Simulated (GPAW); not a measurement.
# Energy-loss spectra of AlFe at finite momentum

What would EELS show for AlFe at finite q?

Main program and level: GPAW 26.7.0; DFT, PBE, plane-wave PAW (GPAW data sets), scalar-relativistic, RPA, finite momentum transfer.

## 1. Starting point

Symmetry: Pm-3m, No. 221, cubic system. Conventional cell: a = 2.910 Å, b = 2.910 Å, c = 2.910 Å, α = 90.00°, β = 90.00°, γ = 90.00°. Nearest to Fe lie 8 Al at 2.52 Å. Nearest to Al lie 8 Fe at 2.52 Å. Farther neighbours are not listed.

## 2. Ground state

First the ground state: is it a metal or has it a gap?

This step: DFT, PBE, plane-wave PAW (GPAW data sets), scalar-relativistic, ground state (GPAW 26.7.0).

gs.py

```python
from ase import Atoms
from ase.dft.bandgap import bandgap
from gpaw import GPAW, PW, FermiDirac

atoms = Atoms(['Fe', 'Al'],
              cell=[[2.910000000000, 0.000000000000, 0.000000000000],
                    [0.000000000000, 2.910000000000, 0.000000000000],
                    [0.000000000000, 0.000000000000, 2.910000000000]],
              scaled_positions=[[0.500000000000, 0.500000000000, 0.500000000000],
                                [0.000000000000, 0.000000000000, 0.000000000000]],
              pbc=[True, True, True])
atoms.set_initial_magnetic_moments([3.0, 0.0])
atoms.calc = GPAW(mode=PW(450), xc='PBE', kpts={'size': (8, 8, 8), 'gamma': True},
                  occupations=FermiDirac(0.05), maxiter=150, txt='gs.txt')
print('energy (eV)', atoms.get_potential_energy())
print('Fermi level (eV)', atoms.calc.get_fermi_level())
print('valence electrons', atoms.calc.get_number_of_electrons())
print('gap (eV)', bandgap(atoms.calc, output=None)[0])
print('direct gap (eV)', bandgap(atoms.calc, direct=True, output=None)[0])
print('moments', atoms.get_magnetic_moments().round(3).tolist())
atoms.calc.write('gs.gpw')
```

Launch:

```sh
> OMP_NUM_THREADS=1 python gs.py
```

Numbers of over 12 decimals in the logs are rounded to 6 here.

What it wrote:

```text
__  _  _
 | _ |_)|_||  |
 |__||  | ||/\| - 26.7.0

Versions:
  Python: 3.12.14
  ASE:    3.29.0
  Numpy:  2.5.5
  Scipy:  1.18.1
  Libxc:  7.0.0

Input parameters:
  mode=PW(ecut=450.000000),
  kpts=MonkhorstPack(size=(8, 8, 8), gamma=True),
  maxiter=150,
  occupations=Occupations(name='fermi-dirac', width=0.05, fixmagmom=False),
  xc=XC(name='PBE')

Diagonalizing LCAO Hamiltonian
Converting LCAO to pw mode
[...]
|          2 |         7.075 |     1.000 |         6.639 |     1.000 |
[...]
|         11 |        24.026 |     0.000 |        23.903 |     0.000 |
|         12 |        30.446 |     0.000 |        30.405 |     0.000 |

No gap
No difference between direct/indirect transitions

--- standard output ---
energy (eV) -13.327861
Fermi level (eV) 9.117373
valence electrons 11.0
gap (eV) 0.0
direct gap (eV) 0.0
moments [-0.779, 0.03]
[key lines of the parts left out:]
Converged in 18 steps
Free energy:     -13.337816
dipole moment: (-4.969919, -4.969919, -4.969919)  # |e|*Ang
```

It took 18 s on 1 thread of Arm Neoverse V1, shared host; peak memory 0.13 GiB.

This step gave:

```
energy       : -13.33 eV
Fermi energy : 9.117 eV
electrons    : 11
site moments : -0.779, 0.03 μB
```

There are states at the Fermi level within the smearing, so the occupations stay smeared.

## 3. Bands for the response

At the fixed density, many empty bands are solved on the mesh of the response, since the spectrum sums over them.

This step: DFT, PBE, plane-wave PAW (GPAW data sets), scalar-relativistic, bands at fixed density (GPAW 26.7.0).

nscf.py

```python
from ase.dft.bandgap import bandgap
from gpaw import GPAW, FermiDirac

calc = GPAW('gs.gpw').fixed_density(kpts={'size': (16, 16, 16), 'gamma': True}, nbands=27, convergence={'bands': 21},
                                    occupations=FermiDirac(0.05), txt='nscf.txt')
print('gap (eV)', bandgap(calc, output=None)[0])
print('direct gap (eV)', bandgap(calc, direct=True, output=None)[0])
print('top band over the Fermi level (eV)', min(calc.get_eigenvalues(kpt=k)[20] for k in range(len(calc.get_ibz_k_points()))) - calc.get_fermi_level())
calc.write('full.gpw', mode='all')
```

Launch:

```sh
> OMP_NUM_THREADS=1 python nscf.py
```

What it wrote:

```text
Diagonalizing LCAO Hamiltonian
Converting LCAO to pw mode
convergence criteria:
- Maximum integral of absolute [eigenst]ate change: 4e-08 eV^2 / valence electron
maximum number of iterations: 150

SCF iterations
|iter     |      energy | eigst |  dens |  magmom |
|iter:   1||             | +2.66 |       |  -0.7522|
|iter:   2||             | +0.99 |       |  -0.7522|
|iter:   3||             | +0.17 |       |  -0.7522|
[...]
|iter:   9||             | -6.98 |       |  -0.7522|
|iter:  10||             | -7.33 |       |  -0.7522|
|iter:  11||             | -7.72c|       |  -0.7522|
SCF steps: 11
  __  _  _
 | _ |_)|_||  |
 |__||  | ||/\| - 26.7.0

Versions:
  Python: 3.12.14
  ASE:    3.29.0
  Numpy:  2.5.5
  Scipy:  1.18.1
  Libxc:  7.0.0

Input parameters:
  mode=PW(ecut=450.000000),
  convergence={'bands': 21},
  gpts=array([15, 15, 15]),
  kpts=MonkhorstPack(size=(16, 16, 16), gamma=True),
  maxiter=150,
  nbands=27,
  occupations=Occupations(name='fermi-dirac', width=0.05, fixmagmom=False),
  parallel={},
  xc=XC(name='PBE')

--- standard output ---
gap (eV) 0.0
direct gap (eV) 0.0
top band over the Fermi level (eV) 25.809604
```

The job ended after 80 s (1 thread; peak memory 0.23 GiB).

## 4. Loss at finite momentum

The inverse dielectric function at finite momentum is what electrons and inelastic X-rays measure.

This step: DFT, PBE, plane-wave PAW (GPAW data sets), scalar-relativistic, RPA, finite momentum transfer (GPAW 26.7.0).

eels.py

```python
import numpy as np
from gpaw.response.df import DielectricFunction

df = DielectricFunction('full.gpw', frequencies={'type': 'nonlinear', 'domega0': 0.03, 'omega2': 8},
                        ecut=50,
                        eta=0.1,
                        nbands=21,
                        txt='df.txt')
for i, q_c in enumerate([[0.1250000000, 0.0000000000, 0.0000000000], [0.2500000000, 0.0000000000, 0.0000000000], [0.5000000000, 0.0000000000, 0.0000000000]]):
    df.get_eels_spectrum(xc='RPA', q_c=np.array(q_c), filename=f'eels_{i}.csv')
```

Launch:

```sh
> OMP_NUM_THREADS=1 python eels.py
```

What it wrote:

```text
Using integrator: PointIntegrator
NonLinearFrequencyDescriptor(from 0.000 to 42.305 eV, 443 points)
Nonperiodic BCs:  [False False False]
Using integrator: PointIntegrator
NonLinearFrequencyDescriptor(from 0.000 to 42.305 eV, 443 points)
Nonperiodic BCs:  [False False False]
Using integrator: PointIntegrator

Calculating chi0 body with:
    Ground state adapter containing:
    Number of spins: 2
    Number of kpoints: 4096
    Number of irreducible kpoints: 165
    Number of completely occupied states: 3
    Number of partially occupied states: 7

    Linear response parametrization:
    q_c: [0.125, 0.0, 0.0]
    Number of frequency points: 443
    Planewave cutoff: 50.0
    Number of bands: 21
    Number of planewaves: 23
    Broadening (eta): 0.1

Integrating chi0 body.

Symmetries of q_c:
    Direct symmetries (Uq -> q): 8
    Indirect symmetries (TUq -> q): 0
In total 8 allowed symmetries.

720 groups of equivalent kpoints. 82.421875% reduction.

Integral kind: spectral function
```

The job ended after 44 s (1 thread; peak memory 0.24 GiB).

Numbers from this step:

```
centre of weight of the strongest loss peak in the window : 20.80 eV
```

The loss function −Im 1/ε(q,E) has structure finer than the step of the table below, so its rows give means over 1 eV, whole bins alone (the curve runs from 0 to 25.8 eV). Peaks (eV: height): q = 0.27 Å⁻¹ 21.8: 2.84; q = 0.54 Å⁻¹ 21.6: 2.54; q = 1.08 Å⁻¹ 23.6: 1.77.

The momentum lies along (1.00, 0.00, 0.00); shown as far as the bands summed reach, 26 eV; sum at mesh points, not converged in k. Loss function −Im 1/ε(q,E) against energy loss; means over each step:

| energy loss (eV) | q = 0.27 Å⁻¹ | q = 0.54 Å⁻¹ | q = 1.08 Å⁻¹ |
| --- | --- | --- | --- |
| 1 | 0.0274 | 0.0302 | 0.0246 |
| 2 | 0.0593 | 0.0427 | 0.0337 |
| 3 | 0.106 | 0.0733 | 0.0490 |
| 4 | 0.109 | 0.0987 | 0.0776 |
| 5 | 0.115 | 0.128 | 0.106 |
| 6 | 0.0806 | 0.116 | 0.114 |
| 7 | 0.0905 | 0.0921 | 0.108 |
| 8 | 0.111 | 0.102 | 0.121 |
| 9 | 0.128 | 0.119 | 0.150 |
| 10 | 0.169 | 0.147 | 0.176 |
| 11 | 0.211 | 0.194 | 0.202 |
| 12 | 0.250 | 0.233 | 0.228 |
| 13 | 0.354 | 0.326 | 0.273 |
| 14 | 0.510 | 0.484 | 0.417 |
| 15 | 0.659 | 0.652 | 0.523 |
| 16 | 0.930 | 0.875 | 0.794 |
| 17 | 1.31 | 1.23 | 0.899 |
| 18 | 1.70 | 1.63 | 1.08 |
| 19 | 2.23 | 1.94 | 1.24 |
| 20 | 2.53 | 2.18 | 1.33 |
| 21 | 2.65 | 2.34 | 1.33 |
| 22 | 2.65 | 2.42 | 1.44 |
| 23 | 2.03 | 2.03 | 1.57 |
| 24 | 1.32 | 1.40 | 1.65 |
| 25 | 0.895 | 1.04 | 1.30 |

## 5. What came out

| Quantity | Value |
| --- | --- |
| centre of weight of the strongest loss peak in the window (loss at finite momentum, q = 0.27 per Å) | 20.8 eV |

In words: At q = 0.27 Å⁻¹ the loss function has distinct maxima near 20.6 eV and 21.8 eV. Heights and fine structure depend on the k-mesh and the broadening typed. The window ends at 26 eV, and stronger loss can lie above it. 

[Machine, clock and banner lines and Python warnings are left out of the logs.]

[Logs are printed without paths, hosts, clocks, repeated set-up lines and the standing remarks that a program may print on its own settings, such as how far it seeks lower states.]

[Hosts, paths, dates, database ids (printed as entryN), source tags and the programs' standing remarks are cut or masked in the printed files.]
